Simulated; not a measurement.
# Si (Fd-3m): Fe_i (tetrahedral), q = +1

How does the lattice of Si (Fd-3m) respond to Fe_i (tetrahedral) at charge +1, and which states lie at the filling edge? The model is a cell of 64 host atoms with 1 Fe put in.

Program: an electronic-structure code. Level of theory: plane-wave PAW DFT, r2SCAN+U (5 eV); relaxation and single points of a defect supercell at fixed charge in a uniform background. Results are calculated unless marked as measured.

**1. The starting structure**

The cell holds 65 atoms: 64 Si and 1 Fe. Cell: a = 10.888 Å, b = 10.888 Å, c = 10.888 Å, α = 90.0°, β = 90.0°, γ = 90.0°. It derives from Si (space group Fd-3m). Nearest the centre at fractional (0.500, 0.500, 0.750): Fe65 at 0.00 Å, Si31 at 2.36 Å, Si46 at 2.36 Å, Si61 at 2.36 Å, Si16 at 2.36 Å, Si49 at 2.72 Å, Si27 at 2.72 Å, Si42 at 2.72 Å. The cell carries charge +1.

Screening for the image-charge correction: ε∞ = 13.32, ε0 = 13.32, computed on the host (DFPT, PBEsol, on the r2SCAN cell), and a cell off the functional's own equilibrium shifts the ionic part.

The cell's shortest repeat is 10.9 Å.

Spin is on, and the cell's moment is fixed at 3 μB.

**2. Geometry, r2SCAN+U (5 eV)**

Each atom starts 0.05 Å or so off its site in a random direction: a symmetric start keeps its symmetry, and would miss off-centre moves and Jahn–Teller distortions. Forces are taken at the zone centre alone. The cell holds 1 electron fewer than the neutral one, with a uniform background that keeps it neutral on the whole. The moment is locked at 3 μB to get this spin state; other moments, where tried, are runs of their own.

Contents of qp1_M3.relax_smeared/input.yaml:

```yaml
crystal:
  lattice:
    - [10.88849286, 0.0, 0.0]
    - [0.0, 10.88849286, 0.0]
    - [0.0, 0.0, 10.88849286]
  atoms:
    - { symbol: Si, position: [0.0, 0.0, 0.0] }
    - { symbol: Si, position: [0.0, 0.25, 0.25] }
    - { symbol: Si, position: [0.25, 0.0, 0.25] }
    - { symbol: Si, position: [0.25, 0.25, 0.0] }
    - { symbol: Si, position: [0.125, 0.125, 0.125] }
    - { symbol: Si, position: [0.125, 0.375, 0.375] }
    - { symbol: Si, position: [0.375, 0.125, 0.375] }
    - { symbol: Si, position: [0.375, 0.375, 0.125] }
    - { symbol: Si, position: [0.0, 0.0, 0.5] }
    - { symbol: Si, position: [0.0, 0.25, 0.75] }
    - { symbol: Si, position: [0.25, 0.0, 0.75] }
    - { symbol: Si, position: [0.25, 0.25, 0.5] }
    - { symbol: Si, position: [0.125, 0.125, 0.625] }
    - { symbol: Si, position: [0.125, 0.375, 0.875] }
    - { symbol: Si, position: [0.375, 0.125, 0.875] }
    - { symbol: Si, position: [0.375, 0.375, 0.625] }
    - { symbol: Si, position: [0.0, 0.5, 0.0] }
    - { symbol: Si, position: [0.0, 0.75, 0.25] }
    - { symbol: Si, position: [0.25, 0.5, 0.25] }
    - { symbol: Si, position: [0.25, 0.75, 0.0] }
    - { symbol: Si, position: [0.125, 0.625, 0.125] }
    - { symbol: Si, position: [0.125, 0.875, 0.375] }
    - { symbol: Si, position: [0.375, 0.625, 0.375] }
    - { symbol: Si, position: [0.375, 0.875, 0.125] }
    - { symbol: Si, position: [0.0, 0.5, 0.5] }
    - { symbol: Si, position: [0.0, 0.75, 0.75] }
    - { symbol: Si, position: [0.25, 0.5, 0.75] }
    - { symbol: Si, position: [0.25, 0.75, 0.5] }
    - { symbol: Si, position: [0.125, 0.625, 0.625] }
    - { symbol: Si, position: [0.125, 0.875, 0.875] }
    - { symbol: Si, position: [0.375, 0.625, 0.875] }
    - { symbol: Si, position: [0.375, 0.875, 0.625] }
    - { symbol: Si, position: [0.5, 0.0, 0.0] }
    - { symbol: Si, position: [0.5, 0.25, 0.25] }
    - { symbol: Si, position: [0.75, 0.0, 0.25] }
    - { symbol: Si, position: [0.75, 0.25, 0.0] }
    - { symbol: Si, position: [0.625, 0.125, 0.125] }
    - { symbol: Si, position: [0.625, 0.375, 0.375] }
    - { symbol: Si, position: [0.875, 0.125, 0.375] }
    - { symbol: Si, position: [0.875, 0.375, 0.125] }
    - { symbol: Si, position: [0.5, 0.0, 0.5] }
    - { symbol: Si, position: [0.5, 0.25, 0.75] }
    - { symbol: Si, position: [0.75, 0.0, 0.75] }
    - { symbol: Si, position: [0.75, 0.25, 0.5] }
    - { symbol: Si, position: [0.625, 0.125, 0.625] }
    - { symbol: Si, position: [0.625, 0.375, 0.875] }
    - { symbol: Si, position: [0.875, 0.125, 0.875] }
    - { symbol: Si, position: [0.875, 0.375, 0.625] }
    - { symbol: Si, position: [0.5, 0.5, 0.0] }
    - { symbol: Si, position: [0.5, 0.75, 0.25] }
    - { symbol: Si, position: [0.75, 0.5, 0.25] }
    - { symbol: Si, position: [0.75, 0.75, 0.0] }
    - { symbol: Si, position: [0.625, 0.625, 0.125] }
    - { symbol: Si, position: [0.625, 0.875, 0.375] }
    - { symbol: Si, position: [0.875, 0.625, 0.375] }
    - { symbol: Si, position: [0.875, 0.875, 0.125] }
    - { symbol: Si, position: [0.5, 0.5, 0.5] }
    - { symbol: Si, position: [0.5, 0.75, 0.75] }
    - { symbol: Si, position: [0.75, 0.5, 0.75] }
    - { symbol: Si, position: [0.75, 0.75, 0.5] }
    - { symbol: Si, position: [0.625, 0.625, 0.625] }
    - { symbol: Si, position: [0.625, 0.875, 0.875] }
    - { symbol: Si, position: [0.875, 0.625, 0.875] }
    - { symbol: Si, position: [0.875, 0.875, 0.625] }
    - { symbol: Fe, position: [0.5, 0.5, 0.750332], spin: 3.0 }
  host:
    repeats: [2, 2, 2]
    atoms:
      - { symbol: Si, position: [0.0, 0.0, 0.0] }
      - { symbol: Si, position: [0.0, 0.5, 0.5] }
      # ... 6 more atoms of the perfect host
total_charge: 1
basis:
  ecutwfc: 500
  xc_grid: 2
hamiltonian:
  xc: r2scan
  hubbard: { sites: [{ species: Fe, l: d, u_eff: 5.0 }] }
kpoints:
  mp_grid: { grid: [1, 1, 1] }
magnetization:
  spin_polarized: true
  initial_magnetization: 3
  spin_locking: { lock_magnetization: hard }
scf:
  occupations: { method: fermi_dirac, width: 0.01 }
  max_iter: 60
output:
  forces: true
  charged_corrections:
    epsilon: 13.32
    static_epsilon: 13.32
    defect_position: [0.5, 0.5, 0.750332]
relax:
  f_tol: 0.01
  max_steps: 80
  random_displacement: { amplitude: 0.05, seed: 8620 }
checkpoint:
  write: "../qp1_M3.relax_smeared.run"
  compress: false
  write_wavefunctions: true
  write_every: 100000
```

The run is started by

```
$ dft run input.yaml --threads 4 --pin off --max-ram 8478MiB --backend cpu --events-out ev --progress --plain --runs-dir out
```

Numbers of over 12 decimals in the logs are rounded to 6 here.

What it wrote:

```text
[... repeated set-up lines and file paths are left out, and long positions are rounded to six places ...]
Warning: This run holds its total moment fixed (magnetization.spin_locking.lock_magnetization: hard) and mixes its density by anderson or broyden (scf.mixing.algorithm, typed or taken by auto). [...]
Si: projections on atomic orbitals take those of the free atom [Ne] 3s2 3p2, of charge +0.00 (hamiltonian.pseudopotentials.projection_atoms); the dataset's partial waves leave at most 6.1e-8 of an orbital's norm unspanned inside its sphere
Fe: projections on atomic orbitals take those of the free atom [Ne] 3s2 3p6 3d6 4s2, of charge +0.00 (hamiltonian.pseudopotentials.projection_atoms); the dataset's partial waves leave at most 1.1e-6 of an orbital's norm unspanned inside its sphere
Engine: dft, aarch64-unknown-linux-gnu
Pseudopotentials: kind: paw
Pseudopotential: Si, paw, valence charge 4, recommended cutoff 500 eV (meta_gga), Si.paw
Pseudopotential: Fe, paw, valence charge 16, recommended cutoff 500 eV (meta_gga), Fe.paw
Functional definition: r2SCAN
  parameter k0 = 0.174
  parameter k1 = 0.065
  parameter a1 = 4.9479
  exchange = r2scan_x(k0 = k0, k1 = k1, a1 = a1)
  correlation = r2scan_c
Crystal: 65 atoms, lattice volume = 1290.932 Å³
Basis set: ecut = 500 eV, 32795 PW (Γ), exchange–correlation on 160×160×160 points (8 copies of the dense FFT grid, shifted against one another)
Bands: 202, of which v1, the nominal top of the filled ones, is band 136 counted from 1 (135 counted from 0)
Symmetry: 1 space group operations
k-points: 1
Non-local potential: Si, projectors of the file, l = 0: 2, l = 1: 2, l = 2: 2
Non-local potential: Fe, projectors of the file, l = 0: 3, l = 1: 2, l = 2: 3, l = 3: 1
PAW form: soft (Blöchl's): semilocal exchange-correlation on the pseudo side does not see the compensation charge
PAW frozen core: Si, regenerated for the run's functional (the file was generated under x = pbe(κ = 0.804, μ = 0.219515), c = pbe(β = 0.066725))
PAW frozen core: Fe, regenerated for the run's functional (the file was generated under x = pbe(κ = 0.804, μ = 0.219515), c = pbe(β = 0.066725))
PAW one-centre angular grid: Si, 302 points (default); XC on 160 Gauss nodes
PAW one-centre angular grid: Fe, 590 points (default); XC on 160 Gauss nodes
Initial density: superposition of atomic densities (chi_scale 0.1, normalization cell)
Starting moments: Σ|m| = 3 μB on 1 of 65 sites
Initial wavefunctions: pseudopotential atomic-orbital guess
Functional: x = r2scan, c = r2scan; τ floored in thin density (d = 2e-4 eV/Å³)
SCF iter   1: F=—  HF=-45381.431981 eV  |F-HF|=—  |Δ(HF+E_count)|=         —  Δρ=5.15e-2 (↑2.59e-2 ↓5.15e-2)  dr2=9.58e1  dr2_τ=3.70e-1  dr2_m=4.04e0  M=3.000 μB ∫|m|=3.539 μB  β_m=1.00  ethr=3.10e-3  ⟨swp⟩=6.0  Hψ=1839  notcnv=0  defer=53
preconditioner: auto → Resta (q_TF=auto, 2.103 Å⁻¹)  ε∞=4.9  [insulator: Δε(μ)=0.072 eV  Ē_g=8.457 eV  σ=0.010 eV  W_gap=0.95  n_scr=202 (ndim 8)  ℏωp=16.8 eV  f_vac=0.000  D(μ)=5.11/eV (n_scr^D=18)  ε∞_Penn≈4.9]
spin=Collinear: Resta preconditioning applied to the charge; magnetization (m = ρ↑ − ρ↓) channel mixes plain (no charge-response kernel on spin).
SCF iter   2: F=—  HF=-45385.171771 eV  |F-HF|=—  |Δ(HF+E_count)|=    3.74e0  Δρ=5.86e-2 (↑3.41e-2 ↓5.86e-2)  dr2=1.33e2  dr2_τ=4.80e-1  dr2_m=2.29e0  M=3.000 μB ∫|m|=4.670 μB  β_m=1.00  ethr=3.10e-3  ⟨swp⟩=4.0  Hψ=793  notcnv=0  defer=116  κ⁻¹=1.0e0(r=1)
SCF iter   3: F=—  HF=-45378.794808 eV  |F-HF|=—  |Δ(HF+E_count)|=    6.38e0  Δρ=2.20e-2 (↑1.92e-2 ↓2.20e-2)  dr2=1.28e1  dr2_τ=3.40e-2  dr2_m=1.84e0  M=3.000 μB ∫|m|=4.518 μB  β_m=1.00  ethr=3.10e-3  ⟨swp⟩=4.0  Hψ=781  notcnv=0  defer=111  κ⁻¹=7.8e-3(r=2)
SCF iter   4: F=—  HF=-45379.827224 eV  |F-HF|=—  |Δ(HF+E_count)|=    1.03e0  Δρ=1.26e-2 (↑1.21e-2 ↓1.26e-2)  dr2=7.52e0  dr2_τ=7.17e-3  dr2_m=1.31e-2  M=3.000 μB ∫|m|=4.657 μB  β_m=1.00  ethr=3.10e-3  ⟨swp⟩=2.5  Hψ=900  notcnv=0  defer=113  κ⁻¹=3.4e-3(r=3)
SCF iter   5: F=—  HF=-45380.051334 eV  |F-HF|=—  |Δ(HF+E_count)|=   2.24e-1  Δρ=1.65e-2 (↑7.64e-3 ↓1.65e-2)  dr2=1.57e0  dr2_τ=3.90e-2  dr2_m=1.60e0  M=3.000 μB ∫|m|=4.823 μB  β_m=1.00  ethr=2.78e-3  ⟨swp⟩=2.5  Hψ=812  notcnv=0  defer=118  κ⁻¹=3.6e-4(r=4)
SCF iter   6: F=—  HF=-45381.051619 eV  |F-HF|=—  |Δ(HF+E_count)|=    1.00e0  Δρ=1.94e-3 (↑1.94e-3 ↓1.61e-3)  dr2=1.12e-1  dr2_τ=1.43e-3  dr2_m=1.06e-2  M=3.000 μB ∫|m|=4.433 μB  β_m=1.00  ethr=5.79e-4  ⟨swp⟩=3.0  Hψ=666  notcnv=0  defer=120  κ⁻¹=5.8e-5(r=5)
SCF iter   7: F=—  HF=-45381.841909 eV  |F-HF|=—  |Δ(HF+E_count)|=         —  Δρ=4.35e-3 (↑2.11e-3 ↓4.35e-3)  dr2=1.29e-1  dr2_τ=2.44e-3  dr2_m=7.75e-2  M=3.000 μB ∫|m|=4.006 μB  β_m=1.00  ethr=4.14e-5  ⟨swp⟩=3.5  Hψ=580  notcnv=0  defer=120
Mixer restart at iter 7: flushing history
SCF iter   8: F=—  HF=-45381.402184 eV  |F-HF|=—  |Δ(HF+E_count)|=   4.40e-1  Δρ=2.00e-3 (↑1.09e-3 ↓2.00e-3)  dr2=1.53e-1  dr2_τ=5.40e-4  dr2_m=3.89e-3  M=3.000 μB ∫|m|=3.929 μB  β_m=1.00  ethr=1.85e-5  ⟨swp⟩=4.5  Hψ=790  notcnv=0  defer=117
SCF iter   9: F=—  HF=-45381.392310 eV  |F-HF|=—  |Δ(HF+E_count)|=   9.87e-3  Δρ=6.23e-4 (↑5.39e-4 ↓6.23e-4)  dr2=1.01e-2  dr2_τ=7.95e-5  dr2_m=2.91e-4  M=3.000 μB ∫|m|=3.862 μB  β_m=1.00  ethr=1.85e-5  ⟨swp⟩=3.5  Hψ=681  notcnv=0  defer=117  κ⁻¹=1.0e0(r=1)
SCF iter  10: F=—  HF=-45381.393963 eV  |F-HF|=—  |Δ(HF+E_count)|=   1.65e-3  Δρ=3.61e-4 (↑2.84e-4 ↓3.61e-4)  dr2=5.16e-3  dr2_τ=2.11e-5  dr2_m=4.55e-5  M=3.000 μB ∫|m|=3.840 μB  β_m=1.00  ethr=3.72e-6  ⟨swp⟩=2.5  Hψ=581  notcnv=0  defer=117  κ⁻¹=6.4e-3(r=2)
Mixer restart at iter 10: flushing history
SCF iter  11: F=—  HF=-45379.346074 eV  |F-HF|=—  |Δ(HF+E_count)|=         —  Δρ=3.54e-3 (↑1.10e-3 ↓3.54e-3)  dr2=5.99e-2  dr2_τ=9.03e-4  dr2_m=6.07e-2  M=3.000 μB ∫|m|=4.066 μB  β_m=1.00  ethr=1.90e-6  ⟨swp⟩=5.0  Hψ=800  notcnv=0  defer=117
Mixer restart at iter 11: flushing history
SCF iter  12: F=—  HF=-45381.405280 eV  |F-HF|=—  |Δ(HF+E_count)|=    2.06e0  Δρ=4.71e-3 (↑2.01e-3 ↓4.71e-3)  dr2=5.82e-1  dr2_τ=2.03e-3  dr2_m=2.55e-2  M=3.000 μB ∫|m|=3.944 μB  β_m=1.00  ethr=1.85e-5  ⟨swp⟩=3.5  Hψ=912  notcnv=0  defer=120
SCF iter  13: F=—  HF=-45381.355227 eV  |F-HF|=—  |Δ(HF+E_count)|=   5.01e-2  Δρ=1.05e-3 (↑7.37e-4 ↓1.05e-3)  dr2=2.84e-2  dr2_τ=4.59e-4  dr2_m=1.37e-3  M=3.000 μB ∫|m|=3.963 μB  β_m=1.00  ethr=1.85e-5  ⟨swp⟩=4.0  Hψ=894  notcnv=0  defer=117  κ⁻¹=1.0e0(r=1)
[...]
SCF iter   7: F=—  HF=-45382.867045 eV  |F-HF|=—  |Δ(HF+E_count)|=   3.68e-7  Δρ=2.42e-6 (↑1.35e-6 ↓2.42e-6)  dr2=3.76e-8  dr2_τ=5.17e-10  dr2_m=3.81e-9  M=3.000 μB ∫|m|=3.675 μB  β_m=1.00  ethr=2.05e-11  ⟨swp⟩=4.0  Hψ=1129  notcnv=0  κ⁻¹=1.2e-5(r=6)
SCF iter   8: F=—  HF=-45382.867046 eV  |F-HF|=—  |Δ(HF+E_count)|=   6.32e-7  Δρ=2.28e-6 (↑1.22e-6 ↓2.28e-6)  dr2=2.96e-8  dr2_τ=3.34e-10  dr2_m=3.47e-9  M=3.000 μB ∫|m|=3.675 μB  β_m=1.00  ethr=1.39e-11  ⟨swp⟩=5.0  Hψ=1223  notcnv=0  κ⁻¹=3.9e-6(r=7)
SCF iter   9: F=—  HF=-45382.867047 eV  |F-HF|=—  |Δ(HF+E_count)|=   1.17e-6  Δρ=2.16e-6 (↑1.18e-6 ↓2.16e-6)  dr2=2.94e-8  dr2_τ=3.71e-10  dr2_m=3.11e-9  M=3.000 μB ∫|m|=3.675 μB  β_m=1.00  ethr=1.09e-11  ⟨swp⟩=5.0  Hψ=1357  notcnv=0  κ⁻¹=1.8e-6(r=8)
SCF iter  10: F=—  HF=-45382.867051 eV  |F-HF|=—  |Δ(HF+E_count)|=   3.86e-6  Δρ=1.84e-6 (↑1.32e-6 ↓1.84e-6)  dr2=3.13e-8  dr2_τ=6.31e-10  dr2_m=2.76e-9  M=3.000 μB ∫|m|=3.675 μB  β_m=1.00  ethr=1.08e-11  ⟨swp⟩=6.5  Hψ=1641  notcnv=0  κ⁻¹=7.9e-6(r=8)
SCF iter  11: F=-45382.867053 eV  HF=-45382.867053 eV  |F-HF|=6.12e-8  |Δ(HF+E_count)|=   2.68e-6  Δρ=1.24e-6 (↑1.00e-6 ↓1.24e-6)  dr2=2.52e-8  dr2_τ=2.78e-10  dr2_m=6.43e-10  M=3.000 μB ∫|m|=3.675 μB  ethr=1.08e-11  ⟨swp⟩=6.5  Hψ=1606  notcnv=0
SCF 8 converged in 11 iterations: F = -45382.867053 eV  dr2 = 2.52e-8
relax step   8: F+E_penalty+E_count = -45382.86705328 eV  Δ(F+E_penalty+E_count) = -8.477e-5 eV  max|allowed force component| = 4.083e-3 eV/Å  Δτ_max = 0.0030 Å  (11 SCF iters, accepted)
NSCF: frozen V_eff on 1 k-points
the band table was solved once a step of the walk had ended and its energy, with any forces and stress, was formed, with the checks that follow a solve (1850 applications of the Hamiltonian). They found nothing against the state; [...]
iter 1 solved again at ethr=9.29e-12 eV; its pass at ethr=3.10e-3 eV (dr2=2.52e-8 eV) is discarded
SCF iter   1: F=—  HF=-45382.867053 eV  |F-HF|=—  |Δ(HF+E_count)|=         —  Δρ=1.24e-6 (↑1.00e-6 ↓1.24e-6)  dr2=2.52e-8  dr2_τ=2.78e-10  dr2_m=6.42e-10  M=3.000 μB ∫|m|=3.675 μB  β_m=1.00  ethr=9.29e-12  ⟨swp⟩=1.0  Hψ=1126  notcnv=0
SCF iter   2: F=-45382.867053 eV  HF=-45382.867053 eV  |F-HF|=5.12e-8  |Δ(HF+E_count)|=   3.43e-8  Δρ=1.07e-6 (↑7.93e-7 ↓1.07e-6)  dr2=1.61e-8  dr2_τ=1.57e-10  dr2_m=4.86e-10  M=3.000 μB ∫|m|=3.675 μB  ethr=9.29e-12  ⟨swp⟩=3.5  Hψ=951  notcnv=0
SCF 9 converged in 2 iterations: F = -45382.867053 eV  dr2 = 1.61e-8
NSCF: frozen V_eff on 1 k-points
the band table was solved once a step of the walk had ended and its energy, with any forces and stress, was formed, with the checks that follow a solve (1168 applications of the Hamiltonian). They found nothing against the state; [...]
SCF converged after 2 iterations
Stability not checked: this state was not tested for a lower state beside it, because the mixer in use, unlike msr1, does not test its closes by its own steps (another_mixer; see scf.mixing.algorithm and scf.lower_state_search)
Magnetization: 3.0000 μB (137.0000 up, 134.0000 down)
Absolute magnetization: 3.6801 μB (∫|ρ↑−ρ↓|, with the PAW one-centre terms)
Spin contamination: 0.0845 ħ² per cell (⟨S²⟩ above its minimum at these occupations)
Per-site moments (μB) at R_I (Å): [(-6.552476495144296e-5, 0.970739), (-5.8539045465084114e-5, 0.970747), (-6.431730234112395e-5, 0.970757), [... 62 left out ...]
Free energy (F): -45382.867053 eV
Harris-Foulkes:  -45382.867053 eV  (|F-HF|=5.12e-8)
Internal energy: -45382.867053 eV  (E = F + TS)
E sigma→0 (E₀):  -45382.867053 eV
Fermi energy:    6.628683 (↑ 6.620465, ↓ 6.691874) eV
--- Per-component energies (eV) ---
  E_band       = -176.914882
  E_kinetic    = 2950.293226
  E_local      = -6636.482403  (includes V_loc(G=0)·N_el)
  E_nonlocal   = 1827.972098
  E_hartree    = 2698.296657
  E_xc         = -3402.939903
  E_vxc        = -3342.004744  (∫ρ·V_xc dr)
  E_hubbard    = 1.417372  (on-site DFT+U / exact-exchange correction)
  E_vhub       = -14.169408  (the Hubbard potential's part of the band-sum identity)
  E_paw        = -34637.336431  (= ΣΔE_a)
  E_vpaw       = -494.840778  (= ΣTr[D̂ρ^β])
  E_aug_tail   = 0.000523  (compensation charges beyond the density's cutoff)
  E_vtau       = 135.722865  (kinetic-family band-sum trace: ∫τ·v_τ [+ j·A + Jᵃ·Aᵃ] dr)
  E_ewald      = -8178.907006
  E_core_change = -5.181186  (= ΣΔE_core)
  E_smearing   = -0.000000  (= −TS)
  E_closure    = 0.000000  (closes the sum)
  E_deformation_potential = 12.727471  (in the stress; not in F)
  Σ components = -45382.867053   (vs F -45382.867053, Δ=0.00e0)
--- Forces (eV/Å), atoms counted from 1 ---
  atom   1  Si     0.00018235    -0.00056577    -0.00006993
  atom   2  Si    -0.00034744     0.00049433     0.00013793
  [... 13 atoms left out ...]
  atom  16  Si    -0.00380026    -0.00111191    -0.00105922
  [... 10 atoms left out ...]
  atom  27  Si     0.00238828    -0.00092196    -0.00032681
  [... 3 atoms left out ...]
  atom  31  Si    -0.00158874     0.00316719     0.00099392
  [... 10 atoms left out ...]
  atom  42  Si    -0.00059540     0.00139429     0.00045050
  [... 3 atoms left out ...]
  atom  46  Si     0.00025139    -0.00214963     0.00314060
  [... 2 atoms left out ...]
  atom  49  Si     0.00086907    -0.00099822    -0.00393921
  [... 8 atoms left out ...]
  atom  58  Si    -0.00027276     0.00065570     0.00083511
  atom  59  Si     0.00073823    -0.00049777     0.00093802
  [... 1 atom left out ...]
  atom  61  Si    -0.00089872     0.00239149     0.00206105
  [... 3 atoms left out ...]
  atom  65  Fe     0.00201947    -0.00206448    -0.00286836
  max |Σ_I F_I| component: 9.01e-3 eV/Å
--- Charged-cell corrections in eV (Makov–Payne, q = +1.000 e, ε = 13.320) ---
  F (periodic)     = -45382.867053  (uncorrected; the corrections below are reported, never added to it)
  E_corr1          = +0.140849  (monopole, q²α_M/2εL)
  F Makov-Payne    = -45382.726204  (F + E_corr1; no measured alignment; for a localised charge, not one spread in a band: unchecked)
  no potential alignment in this run, which stands beside a crystal: run the host's input off dft write-host-input, and read the two finished runs by dft place-levels (neither reads a slab, a wire or a sheet, whose cell leaves a vacuum)
--- Band table (eV) ---
  k-point 0 ↑: bands = ["-85.3810", "-50.4237", "-50.0400", "-50.0343", [... 194 left out ...] "11.3785", "11.3791", "11.3883", "11.3884"]
  k-point 0 ↓: bands = ["-81.0995", "-46.0324", "-45.9772", "-45.9759", [... 194 left out ...] "11.4028", "11.4030", "11.4042", "11.4370"]
Occupation matrices written to <dir>
--- The result so far, ahead of a search for a lower minimum behind the relaxation; the run's own can be another ---
--- Relaxed structure (8 steps of the walk, 7 accepted, 0 SCFs on fresh bases) ---
  F+E_penalty+E_count = -45382.86705328 eV   max|allowed force component| = 4.083e-3 eV/Å
  atoms:
    - { symbol: Si, position: [-0.000176, -1.6618059531687623e-5, 0.001083] }
    - { symbol: Si, position: [-0.000146, 0.249601, 0.250724] }
    [... 13 atoms left out ...]
    - { symbol: Si, position: [0.371019, 0.371108, 0.624799] }
    [... 10 atoms left out ...]
    - { symbol: Si, position: [0.244625, 0.499352, 0.751368] }
    [... 3 atoms left out ...]
    - { symbol: Si, position: [0.370873, 0.625880, 0.879708] }
    [... 10 atoms left out ...]
    - { symbol: Si, position: [0.499267, 0.244764, 0.751322] }
    [... 3 atoms left out ...]
    - { symbol: Si, position: [0.625775, 0.371129, 0.879574] }
    [... 2 atoms left out ...]
    - { symbol: Si, position: [0.499197, 0.499360, 0.005980] }
    [... 8 atoms left out ...]
    - { symbol: Si, position: [0.501601, 0.750669, 0.748952] }
    - { symbol: Si, position: [0.750679, 0.501717, 0.748924] }
    [... 1 atom left out ...]
    - { symbol: Si, position: [0.633319, 0.633322, 0.617206] }
    [... 3 atoms left out ...]
    - { symbol: Fe, position: [0.502176, 0.502515, 0.748425] }
    [... 65 atoms left out ...]
```

Wall time 9.3 min (4 threads of Arm Neoverse V2, shared host); peak memory 2.7 GiB.

Step by step:

```
step  energy less that of the first step (eV)  largest force component (eV/Å)
   1                                   0.0000                          1.9203
   2                                  -1.3555                          0.5633
   3                                  -1.4547                          0.1233
   4                                  -1.4603                          0.0587
   5                                  -1.4488                          0.1598
   6                                  -1.4623                          0.0190
   7                                  -1.4625                          0.0115
   8                                  -1.4626                          0.0041
```

Relaxation step 5 was tried and not accepted.

The atoms that moved most (Å, from the sites as typed, ahead of the random displacement, the mean shift of all atoms taken out):

```
atom      dx      dy      dz  length
Si61   0.089   0.088  -0.090   0.154
Si60   0.071   0.072  -0.071   0.124
Si31  -0.046   0.007   0.046   0.066
Si46   0.007  -0.045   0.045   0.064
Si16  -0.044  -0.045  -0.007   0.063
Si49  -0.010  -0.009   0.060   0.062
Si27  -0.060  -0.009   0.010   0.061
Si42  -0.009  -0.059   0.009   0.061
```

The largest force component ends at 0.0041 eV/Å, within the tolerance of 0.01 eV/Å. The energy fell by 1.46 eV, counted from the randomly displaced start.

Neighbours of Fe65 at the end:

```
atom  distance (Å)
Si31         2.427
Si46         2.428
Si16         2.429
Si61         2.472
Si58         2.702
Si59         2.706
Si57         2.706
Si27         2.805
Si49         2.805
Si42         2.807
```

(Part 1 of 2 ends here.)

[Logs are printed without paths, hosts, clocks, repeated set-up lines and the standing remarks that a program may print on its own settings, such as how far it seeks lower states.]

[Hosts, paths, dates, database ids (printed as entryN), source tags and the programs' standing remarks are cut or masked in the printed files.]

[A defect's name tells the site on which it was built; relaxed atoms can leave that site.]

[For some hosts the program warned that the k-mesh of the response run may be too coarse for force constants and the static dielectric constant; such warnings are not shown here.]
